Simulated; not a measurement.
# V_O (site 2) (0) in a 72-atom cell of AlPO4 (P3_121)

Wanted: the geometry of V_O (site 2) at charge 0 in AlPO4 (P3_121), and the states that it brings. We take a cell of 72 host atoms with 1 O taken out.

Method: plane-wave PAW DFT, PBEsol; relaxation and single points of a defect supercell.

### 1. Set-up

The cell holds 71 atoms: 12 Al, 12 P and 47 O. Its edges and angles: a = 9.958 Å, b = 9.958 Å, c = 11.022 Å, α = 90.0°, β = 90.0°, γ = 120.0°. It derives from AlPO4 (space group P3_121). Nearest the centre at fractional (0.708, 0.646, 0.398): P60 at 1.54 Å, Al55 at 1.74 Å, O71 at 2.50 Å, O62 at 2.50 Å, O64 at 2.53 Å, O44 at 2.81 Å, O65 at 2.85 Å, O52 at 2.88 Å.

Coordinates:

```xyz
71
Lattice="9.9577 0.0000 0.0000 -4.9788 8.6236 0.0000 0.0000 0.0000 11.0222" Properties=species:S:1:pos:R:3 pbc="T T T"
Al    2.3260    0.0000    3.6741
Al   -1.1630    2.0144    7.3481
Al    1.3264    2.2975    0.0000
P     2.3267    0.0000    9.1851
P    -1.1634    2.0150    1.8370
P     1.3261    2.2968    5.5111
O     0.2493    1.7871    1.2808
O     0.8171    3.6341    4.9548
O    -1.0664    3.2024    8.6289
O     2.7387    2.5247    6.0673
O     3.3066    0.6777    2.3933
O     1.4230    1.1094    9.7414
O     1.3434    1.2550    4.3815
O     3.2202    0.5360    8.0555
O     2.9046    2.5208    0.7074
O    -1.1460    3.0568    2.9666
O     0.7308    3.7758   10.3148
O     0.4151    1.7910    6.6407
Al   -0.1634    4.3118    3.6741
Al   -3.6524    6.3262    7.3481
Al   -1.1630    6.6093    0.0000
P    -0.1627    4.3118    9.1851
P    -3.6528    6.3268    1.8370
P    -1.1634    6.6086    5.5111
O    -2.2402    6.0989    1.2808
O    -1.6723    7.9459    4.9548
O    -3.5558    7.5142    8.6289
O     0.2493    6.8365    6.0673
O     0.8171    4.9895    2.3933
O    -1.0664    5.4212    9.7414
O    -1.1460    5.5668    4.3815
O     0.7308    4.8478    8.0555
O     0.4151    6.8326    0.7074
O    -3.6354    7.3686    2.9666
O    -1.7586    8.0877   10.3148
O    -2.0743    6.1028    6.6407
Al    7.3048    0.0000    3.6741
Al    3.8159    2.0144    7.3481
Al    6.3053    2.2975    0.0000
P     7.3056    0.0000    9.1851
P     3.8155    2.0150    1.8370
P     6.3049    2.2968    5.5111
O     5.2281    1.7871    1.2808
O     5.7960    3.6341    4.9548
O     3.9124    3.2024    8.6289
O     7.7175    2.5247    6.0673
O     8.2854    0.6777    2.3933
O     6.4019    1.1094    9.7414
O     6.3223    1.2550    4.3815
O     8.1991    0.5360    8.0555
O     7.8834    2.5208    0.7074
O     3.8329    3.0568    2.9666
O     5.7097    3.7758   10.3148
O     5.3940    1.7910    6.6407
Al    4.8154    4.3118    3.6741
Al    1.3264    6.3262    7.3481
Al    3.8159    6.6093    0.0000
P     4.8161    4.3118    9.1851
P     1.3261    6.3268    1.8370
P     3.8155    6.6086    5.5111
O     2.7387    6.0989    1.2808
O     3.3066    7.9459    4.9548
O     1.4230    7.5142    8.6289
O     5.2281    6.8365    6.0673
O     5.7960    4.9895    2.3933
O     3.9124    5.4212    9.7414
O     5.7097    4.8478    8.0555
O     5.3940    6.8326    0.7074
O     1.3434    7.3686    2.9666
O     3.2202    8.0877   10.3148
O     2.9046    6.1028    6.6407
```

Screening for the image-charge correction: ε∞ = (2.41, 2.41, 2.45), ε0 = 4.71, from a response run on this crystal (DFPT, PBEsol) at that run's own cell.

The cell's shortest repeat is 10.0 Å.

### 2. Geometry, PBEsol

Each atom starts 0.05 Å or so off its site in a random direction. Forces are taken at one point at (¼, ¼, ¼).

q0.relax/input.yaml

```yaml
crystal:
  lattice:
    - [4.9788425, 3.0e-08, 0.0]
    - [-2.48942127, 4.31180407, 0.0]
    - [0.0, 0.0, 11.02217119]
  atoms:
    - { symbol: Al, position: [0.46717172, 0.0, 0.33333333] }
    - { symbol: Al, position: [0.0, 0.46717172, 0.66666667] }
    - { symbol: Al, position: [0.53282828, 0.53282828, 0.0] }
    - { symbol: P, position: [0.46732054, 0.0, 0.83333333] }
    - { symbol: P, position: [0.0, 0.46732054, 0.16666667] }
    - { symbol: P, position: [0.53267946, 0.53267946, 0.5] }
    - { symbol: O, position: [0.25729462, 0.41445917, 0.11620082] }
    - { symbol: O, position: [0.58554083, 0.84283545, 0.44953416] }
    - { symbol: O, position: [0.15716455, 0.74270538, 0.78286749] }
    - { symbol: O, position: [0.84283545, 0.58554083, 0.55046584] }
    - { symbol: O, position: [0.74270538, 0.15716455, 0.21713251] }
    - { symbol: O, position: [0.41445917, 0.25729462, 0.88379918] }
    - { symbol: O, position: [0.41536402, 0.29106463, 0.3975139] }
    - { symbol: O, position: [0.70893537, 0.12429939, 0.73084723] }
    - { symbol: O, position: [0.87570061, 0.58463598, 0.06418056] }
    - { symbol: O, position: [0.12429939, 0.70893537, 0.26915277] }
    - { symbol: O, position: [0.58463598, 0.87570061, 0.93581944] }
    - { symbol: O, position: [0.29106463, 0.41536402, 0.6024861] }
  supercell: [2, 2, 1]
  defects: [{ vacancy: 66 }]
basis:
  ecutwfc: 420
  xc_grid: 2
hamiltonian:
  xc: pbesol
kpoints:
  mp_grid: { grid: [1, 1, 1], shift: [0.25, 0.25, 0.25] }
scf:
  occupations: { method: fixed }
  max_iter: 60
output:
  forces: true
  charged_corrections: { epsilon: [2.41, 2.41, 2.45], static_epsilon: 4.71 }
relax:
  f_tol: 0.02
  max_steps: 80
  random_displacement: { amplitude: 0.05, seed: 1637 }
checkpoint:
  write: "../q0.relax.run"
  compress: false
  write_wavefunctions: true
  write_every: 100000
```

Command:

```sh
$ dft run input.yaml --threads 4 --pin off --max-ram 7536MiB --backend cpu --events-out ev --progress --plain --runs-dir out
```

Numbers of over 12 decimals in the logs are rounded to 6 here.

Output:

```text
[... repeated set-up lines and file paths are left out, and long positions are rounded to six places ...]
Engine: dft, x86_64-unknown-linux-gnu
Pseudopotentials: kind: paw
Pseudopotential: Al, paw, valence charge 3, recommended cutoff 420 eV (normal), Al.paw
Pseudopotential: P, paw, valence charge 5, recommended cutoff 420 eV (normal), P.paw
Pseudopotential: O, paw, valence charge 6, recommended cutoff 420 eV (normal), O.paw
Functional definition: PBEsol
  exchange = pbesol_x
  correlation = pbesol_c
Crystal: 71 atoms, lattice volume = 946.487 Å³
Basis set: ecut = 420 eV, 18493 PW (Γ), exchange–correlation on 144×144×150 points (8 copies of the dense FFT grid, shifted against one another)
Bands: 260, of which v1, the nominal top of the filled ones, is band 189 counted from 1 (188 counted from 0)
Symmetry: 1 space group operations
k-points: 1
Non-local potential: Al, projectors of the file, l = 0: 2, l = 1: 2, l = 2: 1
Non-local potential: P, projectors of the file, l = 0: 2, l = 1: 2, l = 2: 2
Non-local potential: O, projectors of the file, l = 0: 2, l = 1: 2, l = 2: 1
PAW form: soft (Blöchl's): semilocal exchange-correlation on the pseudo side does not see the compensation charge
PAW frozen core: Al, regenerated for the run's functional, and the local potential with it (the file was generated under x = pbe(κ = 0.804, μ = 0.219515), c = pbe(β = 0.066725))
PAW frozen core: P, regenerated for the run's functional, and the local potential with it (the file was generated under x = pbe(κ = 0.804, μ = 0.219515), c = pbe(β = 0.066725))
PAW frozen core: O, regenerated for the run's functional, and the local potential with it (the file was generated under x = pbe(κ = 0.804, μ = 0.219515), c = pbe(β = 0.066725))
PAW one-centre angular grid: Al, 110 points (default); XC on 64 Gauss nodes
PAW one-centre angular grid: P, 110 points (default); XC on 64 Gauss nodes
PAW one-centre angular grid: O, 110 points (default); XC on 64 Gauss nodes
Initial density: superposition of atomic densities (neutral atoms: chi_scale 0, normalization atom), corrected by the library's trained network
Initial wavefunctions: pseudopotential atomic-orbital guess
Functional: x = pbesol(κ = 0.804, μ = 0.123457), c = pbesol(β = 0.046)
SCF iter   1: F=—  HF=-41599.277442 eV  |F-HF|=—  |Δ(HF+E_count)|=         —  Δρ=1.12e-2  dr2=9.27e-1  ethr=1.77e-3  ⟨swp⟩=6.0  Hψ=950  notcnv=0  defer=69
preconditioner: auto → Resta (q_TF=auto, 2.341 Å⁻¹)  ε∞=3.0  [insulator: Δε(μ)=3.877 eV  Ē_g=16.529 eV  n_scr=212 (ndim 8)  ℏωp=23.5 eV  f_vac=0.129  ε∞_Penn≈3.0]
SCF iter   2: F=—  HF=-41599.025672 eV  |F-HF|=—  |Δ(HF+E_count)|=   2.52e-1  Δρ=1.76e-3  dr2=2.06e-2  ethr=2.45e-4  ⟨swp⟩=3.0  Hψ=414  notcnv=0  defer=69
SCF iter   3: F=—  HF=-41599.027828 eV  |F-HF|=—  |Δ(HF+E_count)|=   2.16e-3  Δρ=7.88e-4  dr2=6.12e-3  ethr=5.45e-6  ⟨swp⟩=3.0  Hψ=337  notcnv=0  defer=69
SCF iter   4: F=—  HF=-41599.028699 eV  |F-HF|=—  |Δ(HF+E_count)|=   8.71e-4  Δρ=4.54e-4  dr2=1.86e-3  ethr=1.62e-6  ⟨swp⟩=2.0  Hψ=409  notcnv=0  defer=69
SCF iter   5: F=—  HF=-41599.028713 eV  |F-HF|=—  |Δ(HF+E_count)|=   1.46e-5  Δρ=9.40e-5  dr2=1.17e-4  ethr=4.91e-7  ⟨swp⟩=3.0  Hψ=376  notcnv=0  defer=69
SCF iter   6: F=—  HF=-41599.028793 eV  |F-HF|=—  |Δ(HF+E_count)|=   7.94e-5  Δρ=3.24e-5  dr2=1.19e-5  ethr=3.10e-8  ⟨swp⟩=3.0  Hψ=330  notcnv=0  defer=69
SCF iter   7: F=-41599.028810 eV  HF=-41599.028811 eV  |F-HF|=6.87e-7  |Δ(HF+E_count)|=   1.80e-5  Δρ=1.85e-5  dr2=2.64e-6  ethr=2.65e-9  ⟨swp⟩=6.0  Hψ=783  notcnv=0
SCF 1 converged in 7 iterations: F = -41599.028810 eV  dr2 = 2.64e-6
  greatest PAW one-centre occupation: 0.869 electrons in one spin orbital (limit 2), on the O atom at site 48 (counted from 0), in its partial waves of l = 0
relax step   1: F+E_penalty+E_count = -41599.02881016 eV  Δ(F+E_penalty+E_count) = +0.000e0 eV  max|allowed force component| = 6.322e0 eV/Å  Δτ_max = 0.0000 Å  (7 SCF iters, dr2 threshold 1.00e-5 eV, accepted)
[... the SCF cycles and remarks between the steps are left out from here to the last step ...]
relax step   2: F+E_penalty+E_count = -41601.25997918 eV  Δ(F+E_penalty+E_count) = -2.231e0 eV  max|allowed force component| = 3.855e0 eV/Å  Δτ_max = 0.1947 Å  (6 SCF iters, dr2 threshold 1.00e-4 eV, accepted)
relax step   3: F+E_penalty+E_count = -41602.58451803 eV  Δ(F+E_penalty+E_count) = -1.325e0 eV  max|allowed force component| = 8.446e-1 eV/Å  Δτ_max = 0.2000 Å  (7 SCF iters, dr2 threshold 1.00e-4 eV, accepted)
relax step   4: F+E_penalty+E_count = -41602.71841781 eV  Δ(F+E_penalty+E_count) = -1.339e-1 eV  max|allowed force component| = 2.262e-1 eV/Å  Δτ_max = 0.2000 Å  (6 SCF iters, dr2 threshold 4.46e-5 eV, accepted)
relax step   5: F+E_penalty+E_count = -41602.72599621 eV  Δ(F+E_penalty+E_count) = -7.578e-3 eV  max|allowed force component| = 5.479e-2 eV/Å  Δτ_max = 0.0200 Å  (6 SCF iters, dr2 threshold 3.20e-6 eV, accepted)
relax step   6: F+E_penalty+E_count = -41602.72600781 eV  Δ(F+E_penalty+E_count) = -1.160e-5 eV  max|allowed force component| = 1.798e-1 eV/Å  Δτ_max = 0.0409 Å  (8 SCF iters, accepted)
relax step   7: F+E_penalty+E_count = -41602.72842268 eV  Δ(F+E_penalty+E_count) = -2.415e-3 eV  max|allowed force component| = 2.749e-2 eV/Å  Δτ_max = 0.0194 Å  (5 SCF iters, dr2 threshold 2.02e-6 eV, accepted)
SCF iter   1: F=—  HF=-41602.731281 eV  |F-HF|=—  |Δ(HF+E_count)|=         —  Δρ=8.22e-4  dr2=3.32e-3  ethr=9.08e-6  ⟨swp⟩=6.0  Hψ=521  notcnv=0  defer=69
SCF iter   2: F=—  HF=-41602.730559 eV  |F-HF|=—  |Δ(HF+E_count)|=   7.22e-4  Δρ=4.40e-4  dr2=9.75e-4  ethr=8.79e-7  ⟨swp⟩=2.0  Hψ=269  notcnv=0  defer=69
SCF iter   3: F=—  HF=-41602.730344 eV  |F-HF|=—  |Δ(HF+E_count)|=   2.15e-4  Δρ=1.18e-4  dr2=9.37e-5  ethr=2.58e-7  ⟨swp⟩=2.0  Hψ=340  notcnv=0  defer=69
SCF iter   4: F=—  HF=-41602.728981 eV  |F-HF|=—  |Δ(HF+E_count)|=   1.36e-3  Δρ=3.04e-5  dr2=5.21e-6  ethr=2.48e-8  ⟨swp⟩=3.0  Hψ=375  notcnv=0  defer=69
SCF iter   5: F=—  HF=-41602.728983 eV  |F-HF|=—  |Δ(HF+E_count)|=   2.15e-6  Δρ=7.89e-6  dr2=5.69e-7  ethr=1.38e-9  ⟨swp⟩=2.0  Hψ=374  notcnv=0  defer=69
SCF iter   6: F=—  HF=-41602.728984 eV  |F-HF|=—  |Δ(HF+E_count)|=   1.52e-7  Δρ=3.76e-6  dr2=1.18e-7  ethr=2.65e-11  ⟨swp⟩=6.0  Hψ=877  notcnv=0
SCF iter   7: F=-41602.728984 eV  HF=-41602.728984 eV  |F-HF|=6.35e-9  |Δ(HF+E_count)|=   3.59e-8  Δρ=1.38e-6  dr2=1.45e-8  ethr=2.65e-11  ⟨swp⟩=5.0  Hψ=782  notcnv=0
SCF 8 converged in 7 iterations: F = -41602.728984 eV  dr2 = 1.45e-8
relax step   8: F+E_penalty+E_count = -41602.72898367 eV  Δ(F+E_penalty+E_count) = -5.610e-4 eV  max|allowed force component| = 6.317e-3 eV/Å  Δτ_max = 0.0111 Å  (7 SCF iters, accepted)
NSCF: frozen V_eff on 1 k-points
the band table was solved once a step of the walk had ended and its energy, with any forces and stress, was formed, with the checks that follow a solve (1396 applications of the Hamiltonian). They found nothing against the state; [...]
SCF converged after 7 iterations
Free energy (F): -41602.728984 eV
Harris-Foulkes:  -41602.728984 eV  (|F-HF|=6.35e-9)
Internal energy: -41602.728984 eV  (E = F + TS)
E sigma→0 (E₀):  -41602.728984 eV
Fermi energy:    2.437450 eV
--- Per-component energies (eV) ---
  E_band       = -1865.701249
  E_kinetic    = 9590.059415
  E_local      = -24698.109937  (includes V_loc(G=0)·N_el)
  E_nonlocal   = 2763.496443
  E_hartree    = 8924.961705
  E_xc         = -4658.005605
  E_vxc        = -5508.016223  (∫ρ·V_xc dr)
  E_paw        = -19308.664086  (= ΣΔE_a)
  E_vpaw       = -1863.174867  (= ΣTr[D̂ρ^β])
  E_aug_tail   = 0.118835  (compensation charges beyond the density's cutoff)
  E_ewald      = -14219.027106
  E_core_change = 2.441353  (= ΣΔE_core)
  E_smearing   = -0.000000  (= −TS)
  E_closure    = -0.000000  (closes the sum)
  Σ components = -41602.728984   (vs F -41602.728984, Δ=0.00e0)
--- Forces (eV/Å), atoms counted from 1 ---
  atom   1  Al    -0.00120006     0.00078153    -0.00163086
  atom   2  Al    -0.00157954     0.00140251     0.00070040
  [... 41 atoms left out ...]
  atom  44  O      0.00191991    -0.00094654     0.00004154
  [... 7 atoms left out ...]
  atom  52  O      0.00097206    -0.00164707    -0.00168666
  [... 2 atoms left out ...]
  atom  55  Al    -0.00325659    -0.00203913     0.00170394
  [... 4 atoms left out ...]
  atom  60  P      0.00247520     0.00119341    -0.00628914
  atom  61  O     -0.00311931     0.00015525     0.00071132
  atom  62  O      0.00035696    -0.00029841     0.00365354
  [... 1 atom left out ...]
  atom  64  O      0.00256567    -0.00253642     0.00155964
  atom  65  O     -0.00134010    -0.00283137     0.00529023
  [... 3 atoms left out ...]
  atom  69  O     -0.00043939     0.00222741    -0.00018153
  [... 1 atom left out ...]
  atom  71  O     -0.00127411     0.00078420    -0.00129315
  max |Σ_I F_I| component: 3.08e-5 eV/Å
--- Band table (eV) ---
  k-point 0: bands = ["-18.1631", "-18.1091", "-18.0913", "-18.0531", [... 252 left out ...] "13.2723", "13.2909", "13.3754", "13.4116"]
--- Relaxed structure (8 steps of the walk, 8 accepted, 0 SCFs on fresh bases) ---
  F+E_penalty+E_count = -41602.72898367 eV   max|allowed force component| = 6.317e-3 eV/Å
  atoms:
    - { symbol: Al, position: [0.242566, 0.008174, 0.336185] }
    - { symbol: Al, position: [0.003341, 0.236996, 0.670290] }
    [... 41 atoms left out ...]
    - { symbol: O, position: [0.783912, 0.407885, 0.447535] }
    [... 7 atoms left out ...]
    - { symbol: O, position: [0.566188, 0.377301, 0.270456] }
    [... 2 atoms left out ...]
    - { symbol: Al, position: [0.733308, 0.512760, 0.348842] }
    [... 4 atoms left out ...]
    - { symbol: P, position: [0.755558, 0.723277, 0.482177] }
    - { symbol: O, position: [0.624300, 0.709673, 0.118262] }
    - { symbol: O, position: [0.775280, 0.870092, 0.416874] }
    [... 1 atom left out ...]
    - { symbol: O, position: [0.915051, 0.778278, 0.545236] }
    - { symbol: O, position: [0.872418, 0.595646, 0.233514] }
    [... 3 atoms left out ...]
    - { symbol: O, position: [0.552357, 0.862878, 0.260807] }
    [... 1 atom left out ...]
    - { symbol: O, position: [0.631218, 0.678551, 0.584122] }
```

Elapsed: 62 s, on 4 threads of Intel Xeon Platinum 8259CL at 2.50GHz (Skylake/Cascade Lake), shared host; peak memory 1.7 GiB.

Relaxation path:

```csv
step,energy less that of the first step (eV),largest force component (eV/Å)
1,0.0000,6.3223
2,-2.2312,3.8547
3,-3.5557,0.8446
4,-3.6896,0.2262
5,-3.6972,0.0548
6,-3.6972,0.1798
7,-3.6996,0.0275
8,-3.7002,0.0063
```

The atoms that moved most (Å, from the sites as typed, ahead of the random displacement, the mean shift of all atoms taken out):

```csv
atom,dx,dy,dz,length
O62,0.084,-0.437,-0.360,0.572
P60,0.110,-0.366,-0.196,0.429
O71,0.005,-0.246,-0.202,0.318
O65,-0.072,0.153,0.181,0.247
O49,0.145,-0.124,0.110,0.220
Al55,-0.064,0.116,0.171,0.216
O52,-0.071,0.202,0.015,0.215
O43,0.016,0.175,0.079,0.192
```

The largest force component ends at 0.0063 eV/Å, within the tolerance of 0.02 eV/Å. The energy fell by 3.70 eV, counted from the randomly displaced start.

Neighbours of the ideal centre at the end:

```csv
atom,distance (Å)
P60,1.153
Al55,1.561
O62,1.998
O71,2.273
O64,2.436
O65,2.650
O52,2.705
O44,2.877
```

(Part 1 of 2 ends here.)

[Logs are printed without paths, hosts, clocks, repeated set-up lines and the standing remarks that a program may print on its own settings, such as how far it seeks lower states.]

[Hosts, paths, dates, database ids (printed as entryN), source tags and the programs' standing remarks are cut or masked in the printed files.]

[A defect's name tells the site on which it was built; relaxed atoms can leave that site.]

[For some hosts the program warned that the k-mesh of the response run may be too coarse for force constants and the static dielectric constant; such warnings are not shown here.]
